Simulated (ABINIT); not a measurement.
# Bi2Se3 (Paraguanajuatite): G0W0 with ABINIT, start to end, part 2 of 3

Aim: the G0W0 gap of Bi2Se3 (Paraguanajuatite) on PBE, step by step.

ABINIT 10.8.3; PBE and many-body steps on it, plane waves. Known limits of the many-body steps: not at the basis limit; model gap, bands may invert with spin-orbit coupling; mesh may overstate the screening; no spin-orbit coupling.

So far. Step 2 (Ground state): The gap is direct, at Γ.

## 3. Bands along the symmetry lines

Level of this step: DFT, PBE, plane waves, norm-conserving pseudopotentials (ABINIT).

The cheap functional maps the bands first; the places of the edges decide which points the dearer methods must see.

run.abi reads:

```
acell 3*1.0 Angstrom
rprim 
  2.071500000006 1.195981082602 9.545333333304
  -2.071500000006 1.195981082602 9.545333333304
  0.000000000000 -2.391962165288 9.545333333293
ntypat 2
znucl 83 34
natom 5
typat 1 1 2 2 2
xred 
  0.400800000000 0.400800000000 0.400800000000
  0.599200000000 0.599200000000 0.599200000000
  0.000000000000 0.000000000000 0.000000000000
  0.211700000000 0.211700000000 0.211700000000
  0.788300000000 0.788300000000 0.788300000000
pp_dirpath "pseudos"
pseudos "Bi.upf, Se.upf"
ecut 48
iscf -2
irdden 1
kptopt 0
nkpt 24
kpt 
  0.00000000 0.00000000 0.00000000
  0.16666667 0.16666667 0.16666667
  0.33333333 0.33333333 0.33333333
  0.50000000 0.50000000 0.50000000
  0.60762249 0.39237751 0.50000000
  0.71524498 0.28475502 0.50000000
  0.82286747 0.17713253 0.50000000
  0.50000000 -0.17713253 0.17713253
  0.50000000 -0.11808835 0.11808835
  0.50000000 -0.05904418 0.05904418
  0.50000000 0.00000000 0.00000000
  0.33333333 0.00000000 0.00000000
  0.16666667 0.00000000 0.00000000
  0.00000000 0.00000000 0.00000000
  0.11285542 -0.11285542 0.00000000
  0.22571085 -0.22571085 0.00000000
  0.33856627 -0.33856627 0.00000000
  0.66143373 0.00000000 0.33856627
  0.60762249 0.00000000 0.39237751
  0.55381124 0.00000000 0.44618876
  0.50000000 0.00000000 0.50000000
  0.33333333 0.00000000 0.33333333
  0.16666667 0.00000000 0.16666667
  0.00000000 0.00000000 0.00000000
istwfk *1
nband 66
nbdbuf 2
tolwfr 1e-08
nstep 40
prtwf 0
prtvol 0
indata_prefix "in"
outdata_prefix "out"
tmpdata_prefix "tmp"
```

Run with:

```
$ OMP_NUM_THREADS=1 mpirun -n 8 abinit run.abi > log
```

Numbers of over 12 decimals in the logs are rounded to 6 here.

The log of the run:

```text
.Version 10.8.3 of ABINIT. v10.8.2 released Aug 2026.

 Symmetries : space group R-3 m (#166); Bravais hR (rhombohedral)
[... echo of the input left out ...]
== DATASET  1 ==================================================================
-   mpi_nproc: 8, omp_nthreads: 1 (-1 if OMP is not activated)

--- !DatasetInfo
iteration_state: {dtset: 1, }
dimensions: {natom: 5, nkpt: 24, mband: 66, nsppol: 1, nspinor: 1, nspden: 1, mpw: 15276, }
cutoff_energies: {ecut:  48.0, pawecutdg:  -1.0, }
electrons: {nelect:   1.18000000E+02, charge:   0.00000000E+00, occopt:   1.00000000E+00, tsmear:   1.00000000E-02, }

 Real(R)+Recip(G) space primitive vectors, cartesian coordinates (Bohr,Bohr^-1):
 R(1)=  3.9145677  2.2600767 18.0380658  G(1)=  0.1277280  0.0737438  0.0184794
 R(2)= -3.9145677  2.2600767 18.0380658  G(2)= -0.1277280  0.0737438  0.0184794
 R(3)=  0.0000000 -4.5201534 18.0380658  G(3)=  0.0000000 -0.1474876  0.0184794
 Unit cell volume ucvol=  9.5752076E+02 bohr^3
 Angles (23,13,12)=  2.43042731E+01  2.43042731E+01  2.43042731E+01 degrees

 getcut: wavevector=  0.0000  0.0000  0.0000  ngfft= 120 120 120
         ecut(hartree)=     48.000   => boxcut(ratio)=   2.06933

--- Pseudopotential description ------------------------------------------------
- Bi Generated using ONCVPSP code by D. R. Hamann
- 83.00000  23.00000  230320                  znucl, zion, pspdat
12 -101130 3 -1 1484                          pspcod,pspxc,lmax,lloc,mmax
     nproj     2     2     2     1
  pspatm : epsatm=   28.38740372
         --- l  ekb(1:nproj) -->
             0   15.802889    2.079564
             1    6.891607    1.101203
             2    3.345931    0.401924
             3   14.958317
 pspatm: atomic psp has been read  and splines computed

- Se Generated using ONCVPSP code by D. R. Hamann
- 34.00000  24.00000  171031                  znucl, zion, pspdat
12 -101130 2 -1 1214                          pspcod,pspxc,lmax,lloc,mmax
     nproj     2     2     2     0
  pspatm : epsatm=   25.39064422
         --- l  ekb(1:nproj) -->
[...]
pspatm: atomic psp has been read  and splines computed

--------------------------------------------------------------------------------

================================================================================
 prteigrs : about to open file out_EIG
 Non-SCF case, kpt    1 (  0.00000  0.00000  0.00000), residuals and eigenvalues=
  5.58E-09  2.85E-09  9.24E-09  9.91E-09  6.91E-09  3.99E-09  7.49E-09  2.84E-09
  9.11E-09  1.53E-09  5.39E-09  9.38E-09  1.49E-09  4.95E-09  2.77E-09  4.17E-09
  2.02E-09  4.35E-09  3.71E-09  2.64E-09  4.27E-09  4.82E-09  3.35E-09  4.32E-09
[...]
2.01E-08  8.78E-06
 -7.3835E+00 -7.3835E+00 -7.3774E+00 -5.3982E+00 -5.3982E+00 -5.1592E+00
 -5.1592E+00 -5.1592E+00 -5.1592E+00 -5.1589E+00 -5.1589E+00 -5.1541E+00
[...]
Non-SCF case, kpt   23 (  0.16667  0.00000  0.16667), residuals and eigenvalues=
[...]
Non-SCF case, kpt   24 (  0.00000  0.00000  0.00000), residuals and eigenvalues=
[...]
1.8387E-01  1.8387E-01  2.0824E-01  2.0824E-01  2.5240E-01  2.6095E-01
  3.0396E-01  3.0396E-01  3.3101E-01  3.5258E-01  3.5258E-01  4.6766E-01

--- !ResultsGS
iteration_state: {dtset: 1, }
comment   : Summary of ground state results
lattice_vectors:
- [  3.9145677,   2.2600767,  18.0380658, ]
- [ -3.9145677,   2.2600767,  18.0380658, ]
- [  0.0000000,  -4.5201534,  18.0380658, ]
lattice_lengths: [  18.59580,   18.59580,   18.59580, ]
lattice_angles: [ 24.304,  24.304,  24.304, ] # degrees, (23, 13, 12)
lattice_volume:   9.5752076E+02
convergence: {deltae:  0.000E+00, res2:  0.000E+00, residm:  9.994E-09, diffor:  0.000E+00, }
etotal    :  -1.47939690E+03
entropy   :   0.00000000E+00
fermie    :   2.52401104E-01
cartesian_stress_tensor: null
pressure_GPa: null
xred      :
- [  4.0080E-01,   4.0080E-01,   4.0080E-01, Bi]
- [  5.9920E-01,   5.9920E-01,   5.9920E-01, Bi]
- [  0.0000E+00,   0.0000E+00,   0.0000E+00, Se]
- [  2.1170E-01,   2.1170E-01,   2.1170E-01, Se]
- [  7.8830E-01,   7.8830E-01,   7.8830E-01, Se]
cartesian_forces: null
force_length_stats: {min: null, max: null, mean: null, }

 Integrated electronic density in atomic spheres:
 ------------------------------------------------
 Atom  Sphere_radius  Integrated_density
[...]
================================================================================

 ----iterations are completed or convergence reached----

 Mean square residual over all n,k,spin=   50.168E-10; max=  99.940E-10
 reduced coordinates (array xred) for    5 atoms
[...]
0.211700000000      0.211700000000      0.211700000000
       0.788300000000      0.788300000000      0.788300000000

 cartesian coordinates (angstrom) at end:
    1     -0.000000    -3.367e-11    11.477309
    2      0.000000    -5.033e-11    17.158691
    3      0.000000     0.000000     0.000000
    4      0.000000    -1.778e-11     6.062241
    5     -0.000000    -6.622e-11    22.573759
 length scales=  1.889726125908  1.889726125908  1.889726125908 bohr
              =  1.000000000000  1.000000000000  1.000000000000 angstroms
 prteigrs : about to open file out_EIG
 Eigenvalues (hartree) for nkpt=  24  k points:
 kpt#   1, nband= 66, wtk=  1.00000, kpt=  0.0000  0.0000  0.0000 (reduced coord)
[...]
kpt#   2, nband= 66, wtk=  1.00000, kpt=  0.1667  0.1667  0.1667 (reduced coord)
[...]
kpt#   3, nband= 66, wtk=  1.00000, kpt=  0.3333  0.3333  0.3333 (reduced coord)
[...]
kpt#  23, nband= 66, wtk=  1.00000, kpt=  0.1667  0.0000  0.1667 (reduced coord)
[...]
0.37986    0.44654
 kpt#  24, nband= 66, wtk=  1.00000, kpt=  0.0000  0.0000  0.0000 (reduced coord)
[...]
-0.09770   -0.06958    0.17206    0.17492    0.18383    0.18383    0.18387    0.18387
   0.20824    0.20824    0.25240    0.26095    0.30396    0.30396    0.33101    0.35258
   0.35258    0.46766

== END DATASET(S) ==============================================================
================================================================================

 -outvars: echo values of variables after computation  --------
            nband          66
             nkpt          24
          spgroup         166
 [... the other variables as echoed above ...]

 Calculation completed.
```

It took 2.6 min on 8 MPI ranks of Arm Neoverse V2, shared host; peak memory 3 GiB.

Numbers from this step:

| Property | Result |
| --- | --- |
| gap | 0.2327 eV |
| k of the valence top | 0, 0, 0 |
| k of the conduction bottom | 0, 0, 0 |
| least direct gap | 0.2327 eV |

The gap is 0.233 eV, as in the run before at this level.

The electronic bands at the labelled points (eV, zero at the top of the highest filled band):

```
     point  band 56  band 57  band 58  band 59  band 60  band 61  band 62  band 63
         Γ    -1.86    -1.20    -1.20     0.00     0.23     1.40     1.40     2.14
         T    -1.53    -1.37    -1.37    -0.45     0.64     1.71     1.71     2.07
        H2    -2.64    -1.88    -1.07    -0.70     1.66     2.24     2.86     3.79
jump to H0    -2.64    -1.88    -1.07    -0.70     1.66     2.24     2.86     3.79
         L    -2.99    -2.14    -1.23    -0.56     0.85     1.93     2.98     3.16
         Γ    -1.86    -1.20    -1.20     0.00     0.23     1.40     1.40     2.14
        S0    -3.00    -1.74    -1.22    -0.68     1.67     2.52     2.61     4.04
jump to S2    -3.00    -1.74    -1.22    -0.68     1.67     2.52     2.61     4.04
         F    -1.89    -1.88    -1.63    -1.00     1.35     1.97     2.60     3.00
         Γ    -1.86    -1.20    -1.20     0.00     0.23     1.40     1.40     2.14
```

## 4. Empty states on the mesh, 4×4×4 mesh, 251 bands

The sums over transitions need many empty states on a uniform mesh; this step solves for them.

run.abi reads:

```
acell 3*1.0 Angstrom
rprim 
  2.071500000006 1.195981082602 9.545333333304
  -2.071500000006 1.195981082602 9.545333333304
  0.000000000000 -2.391962165288 9.545333333293
ntypat 2
znucl 83 34
natom 5
typat 1 1 2 2 2
xred 
  0.400800000000 0.400800000000 0.400800000000
  0.599200000000 0.599200000000 0.599200000000
  0.000000000000 0.000000000000 0.000000000000
  0.211700000000 0.211700000000 0.211700000000
  0.788300000000 0.788300000000 0.788300000000
pp_dirpath "pseudos"
pseudos "Bi.upf, Se.upf"
ecut 48
ngkpt 4 4 4
nshiftk 1
shiftk 0 0 0
kptopt 1
chksymbreak 0
iscf -2
irdden 1
istwfk *1
nband 251
nbdbuf 22
tolwfr 1e-09
nstep 60
prtvol 0
indata_prefix "in"
outdata_prefix "out"
tmpdata_prefix "tmp"
```

The log of the run:

```text
.Version 10.8.3 of ABINIT. v10.8.2 released Aug 2026.

 Symmetries : space group R-3 m (#166); Bravais hR (rhombohedral)
[... echo of the input left out ...]
== DATASET  1 ==================================================================
-   mpi_nproc: 8, omp_nthreads: 1 (-1 if OMP is not activated)
-    --> not optimal distribution: autoparal keyword recommended in input file <--

--- !DatasetInfo
iteration_state: {dtset: 1, }
dimensions: {natom: 5, nkpt: 13, mband: 251, nsppol: 1, nspinor: 1, nspden: 1, mpw: 15276, }
cutoff_energies: {ecut:  48.0, pawecutdg:  -1.0, }
electrons: {nelect:   1.18000000E+02, charge:   0.00000000E+00, occopt:   1.00000000E+00, tsmear:   1.00000000E-02, }

 Real(R)+Recip(G) space primitive vectors, cartesian coordinates (Bohr,Bohr^-1):
 R(1)=  3.9145677  2.2600767 18.0380658  G(1)=  0.1277280  0.0737438  0.0184794
 R(2)= -3.9145677  2.2600767 18.0380658  G(2)= -0.1277280  0.0737438  0.0184794
 R(3)=  0.0000000 -4.5201534 18.0380658  G(3)=  0.0000000 -0.1474876  0.0184794
 Unit cell volume ucvol=  9.5752076E+02 bohr^3
 Angles (23,13,12)=  2.43042731E+01  2.43042731E+01  2.43042731E+01 degrees

 getcut: wavevector=  0.0000  0.0000  0.0000  ngfft= 120 120 120
         ecut(hartree)=     48.000   => boxcut(ratio)=   2.06933

--- Pseudopotential description ------------------------------------------------
- Bi Generated using ONCVPSP code by D. R. Hamann
- 83.00000  23.00000  230320                  znucl, zion, pspdat
12 -101130 3 -1 1484                          pspcod,pspxc,lmax,lloc,mmax
     nproj     2     2     2     1
  pspatm : epsatm=   28.38740372
         --- l  ekb(1:nproj) -->
             0   15.802889    2.079564
             1    6.891607    1.101203
             2    3.345931    0.401924
             3   14.958317
 pspatm: atomic psp has been read  and splines computed

- Se Generated using ONCVPSP code by D. R. Hamann
- 34.00000  24.00000  171031                  znucl, zion, pspdat
12 -101130 2 -1 1214                          pspcod,pspxc,lmax,lloc,mmax
     nproj     2     2     2     0
  pspatm : epsatm=   25.39064422
         --- l  ekb(1:nproj) -->
[...]
pspatm: atomic psp has been read  and splines computed

--------------------------------------------------------------------------------

================================================================================
 prteigrs : about to open file out_EIG
 Non-SCF case, kpt    1 (  0.00000  0.00000  0.00000), residuals and eigenvalues=
  6.07E-10  7.38E-10  9.66E-10  4.47E-10  5.16E-10  1.05E-10  1.10E-10  1.20E-10
  1.13E-10  1.40E-10  1.38E-10  1.19E-10  1.43E-10  1.45E-10  3.23E-10  4.84E-10
  2.22E-10  3.23E-10  3.62E-10  3.68E-10  1.69E-10  1.24E-10  2.70E-10  1.56E-10
[...]
-7.3835E+00 -7.3835E+00 -7.3774E+00 -5.3982E+00 -5.3982E+00 -5.1592E+00
 -5.1592E+00 -5.1592E+00 -5.1592E+00 -5.1589E+00 -5.1589E+00 -5.1541E+00
 -5.1524E+00 -5.1524E+00 -3.1228E+00 -3.1228E+00 -3.1228E+00 -3.1228E+00
[...]
2.4246E+00  2.4248E+00  2.4248E+00  2.4460E+00  2.5062E+00  2.5119E+00
  2.5119E+00  2.5169E+00  2.5169E+00  2.5517E+00  2.5562E+00  2.5562E+00
  2.5735E+00  2.5762E+00  2.5767E+00  2.5807E+00  2.6009E+00
 prteigrs : prtvol=0 or 1, do not print more k-points.

--- !ResultsGS
iteration_state: {dtset: 1, }
comment   : Summary of ground state results
lattice_vectors:
- [  3.9145677,   2.2600767,  18.0380658, ]
- [ -3.9145677,   2.2600767,  18.0380658, ]
- [  0.0000000,  -4.5201534,  18.0380658, ]
lattice_lengths: [  18.59580,   18.59580,   18.59580, ]
lattice_angles: [ 24.304,  24.304,  24.304, ] # degrees, (23, 13, 12)
lattice_volume:   9.5752076E+02
convergence: {deltae:  0.000E+00, res2:  0.000E+00, residm:  9.963E-10, diffor:  0.000E+00, }
etotal    :  -1.47939690E+03
entropy   :   0.00000000E+00
fermie    :   2.52401104E-01
cartesian_stress_tensor: null
pressure_GPa: null
xred      :
- [  4.0080E-01,   4.0080E-01,   4.0080E-01, Bi]
- [  5.9920E-01,   5.9920E-01,   5.9920E-01, Bi]
- [  0.0000E+00,   0.0000E+00,   0.0000E+00, Se]
- [  2.1170E-01,   2.1170E-01,   2.1170E-01, Se]
- [  7.8830E-01,   7.8830E-01,   7.8830E-01, Se]
cartesian_forces: null
force_length_stats: {min: null, max: null, mean: null, }

 Integrated electronic density in atomic spheres:
 ------------------------------------------------
 Atom  Sphere_radius  Integrated_density
[...]
================================================================================

 ----iterations are completed or convergence reached----

 Mean square residual over all n,k,spin=   40.784E-11; max=  99.629E-11
 reduced coordinates (array xred) for    5 atoms
[...]
0.788300000000      0.788300000000      0.788300000000

 cartesian coordinates (angstrom) at end:
    1     -0.000000    -3.367e-11    11.477309
    2      0.000000    -5.033e-11    17.158691
    3      0.000000     0.000000     0.000000
    4      0.000000    -1.778e-11     6.062241
    5     -0.000000    -6.622e-11    22.573759
 length scales=  1.889726125908  1.889726125908  1.889726125908 bohr
              =  1.000000000000  1.000000000000  1.000000000000 angstroms
 prteigrs : about to open file out_EIG
 Eigenvalues (hartree) for nkpt=  13  k points:
 kpt#   1, nband=251, wtk=  0.01563, kpt=  0.0000  0.0000  0.0000 (reduced coord)
[...]
2.40289    2.40289    2.42464    2.42476    2.42476    2.44605    2.50619    2.51191
   2.51191    2.51686    2.51687    2.55173    2.55617    2.55623    2.57346    2.57623
   2.57669    2.58066    2.60093
 prteigrs : prtvol=0 or 1, do not print more k-points.

== END DATASET(S) ==============================================================
================================================================================

 -outvars: echo values of variables after computation  --------
            nband         251
             nkpt          13
          spgroup         166
 [... the other variables as echoed above ...]

 Calculation completed.
```

It took 8.7 min on 8 MPI ranks; peak memory 3.7 GiB.

Numbers from this step:

```
gap                                                           : 0.2327 eV
k of the valence top                                          : 0, 0, 0
k of the conduction bottom                                    : 0, 0, 0
least direct gap                                              : 0.2327 eV
k points computed                                             : 13
lowest point of the top converged band, above the valence top : 56.4446 eV
```

On this mesh the gap is 0.233 eV.

## 5. Screening, 4×4×4 mesh, 80 bands, screening to 59.9 eV

The RPA dielectric matrix is built and inverted for each q.

This step: RPA screening on PBE, plane waves, norm-conserving pseudopotentials.

Edit run.abi of step 4 so:

```diff
@@ -23,10 +23,11 @@
 chksymbreak 0
-iscf -2
-irdden 1
 istwfk *1
-nband 251
-nbdbuf 22
-tolwfr 1e-09
-nstep 60
-prtvol 0
+occopt 1
+irdwfk 1
+optdriver 3
+nband 80
+ecuteps 2.2
+inclvkb 2
+awtr 1
+symchi 1
 indata_prefix "in"
@@ -34 +35,2 @@
 tmpdata_prefix "tmp"
+gwmem 10
```

Run with:

```
$ OMP_NUM_THREADS=2 mpirun -n 4 abinit run.abi > log
```

The log of the run:

```text
.Version 10.8.3 of ABINIT. v10.8.2 released Aug 2026.

 Symmetries : space group R-3 m (#166); Bravais hR (rhombohedral)
[... echo of the input left out ...]
== DATASET  1 ==================================================================
-   mpi_nproc: 4, omp_nthreads: 2 (-1 if OMP is not activated)

--- !DatasetInfo
iteration_state: {dtset: 1, }
dimensions: {natom: 5, nkpt: 13, mband: 80, nsppol: 1, nspinor: 1, nspden: 1, mpw: 15276, }
cutoff_energies: {ecut:  48.0, pawecutdg:  -1.0, }
electrons: {nelect:   1.18000000E+02, charge:   0.00000000E+00, occopt:   1.00000000E+00, tsmear:   1.00000000E-02, }

 SCREENING: Calculation of the susceptibility and dielectric matrices

 Based on a program developped by R.W. Godby, V. Olevano, G. Onida, and L. Reining.
 Incorporated in ABINIT by V. Olevano, G.-M. Rignanese, and M. Torrent.
.Using double precision arithmetic ; gwpc =  8

[... cell and pseudopotentials left out ...]
--------------------------------------------------------------------------------

 ==== K-mesh for the wavefunctions ====
 Number of points in the irreducible wedge :    13
[... list of points left out ...]
 Together with 12 symmetry operations and time-reversal symmetry
 yields    64 points in the full Brillouin Zone.

 ==== Q-mesh for the screening function ====
 Number of points in the irreducible wedge :    13
[... list of points left out ...]
 Together with 12 symmetry operations and time-reversal symmetry
 yields    64 points in the full Brillouin Zone.

 setmesh: FFT mesh size selected  =    72x   72x   72
          total number of points  =       373248

 vcoul_init : cutoff-mode = AUXILIARY_FUNCTION
 q-points for optical limit:   1
     1)      0.000010    0.000020    0.000030

- screening: taking advantage of time-reversal symmetry
- Maximum band index for partially occupied states nbvw = 59
- Remaining bands to be divided among processors   nbcw = 21
- Number of bands treated by each node ~5

 Number of electrons calculated from density =  118.0000; Expected =  118.0000
 average of density, n =  0.123235
 r_s =    1.2466
 omega_plasma =   33.8628 [eV]

 calculating chi0 at frequencies [eV] :
  1    0.000000E+00    0.000000E+00
  2    0.000000E+00    3.386277E+01

--------------------------------------------------------------------------------
  q-point number  1        q = ( 0.000000, 0.000000, 0.000000) [r.l.u.]
--------------------------------------------------------------------------------
[... chi0 elements left out ...]
 For q-point:  0.000010 0.000020 0.000030
  dielectric constant =  25.5094
  dielectric constant without local fields =  28.9041

  Average fulfillment of the sum rule on Im[epsilon] for q-point    1 :     15.88  [%]
[... wings left out ...]
  q-point number  2        q = ( 0.250000, 0.000000, 0.000000) [r.l.u.]
--------------------------------------------------------------------------------
[... chi0 elements left out ...]
  Average fulfillment of the sum rule on Im[epsilon] for q-point    2 :     18.64  [%]

 [... 11 further q-points ...]
```

The job ended after 19 min (4 MPI ranks; peak memory 2.5 GiB).

This step gave:

| Property | Result |
| --- | --- |
| ε∞ with local fields, on this mesh, along the program's q direction | 25.51 |
| the same without local fields | 28.90 |
| plasma frequency | 33.86 eV |
| plane waves in the screening matrix | 157 |

Local fields lower ε∞ by 12 %.

[end of part 2 of 3]

[Paths, hosts, dates, memory and timing lines, banners, echoed tables and standing remarks are left out of the program output.]

[Logs are printed without paths, hosts, clocks, repeated set-up lines and the standing remarks that a program may print on its own settings, such as how far it seeks lower states.]

[Runs of the session that timed out or met a known fault of the program may be left out.]

[Hosts, paths, dates, database ids (printed as entryN), source tags and the programs' standing remarks are cut or masked in the printed files.]

[G0W0 gaps are taken among the corrected bands and points alone; a level outside them can change the order at an edge.]

[Where the unnamed code stands beside ABINIT at settings called matched, ABINIT's density can come from a denser mesh and the files from another edition; pairs whose starting gaps differed by over 0.03 eV were left out, so agreement reads better than it is.]
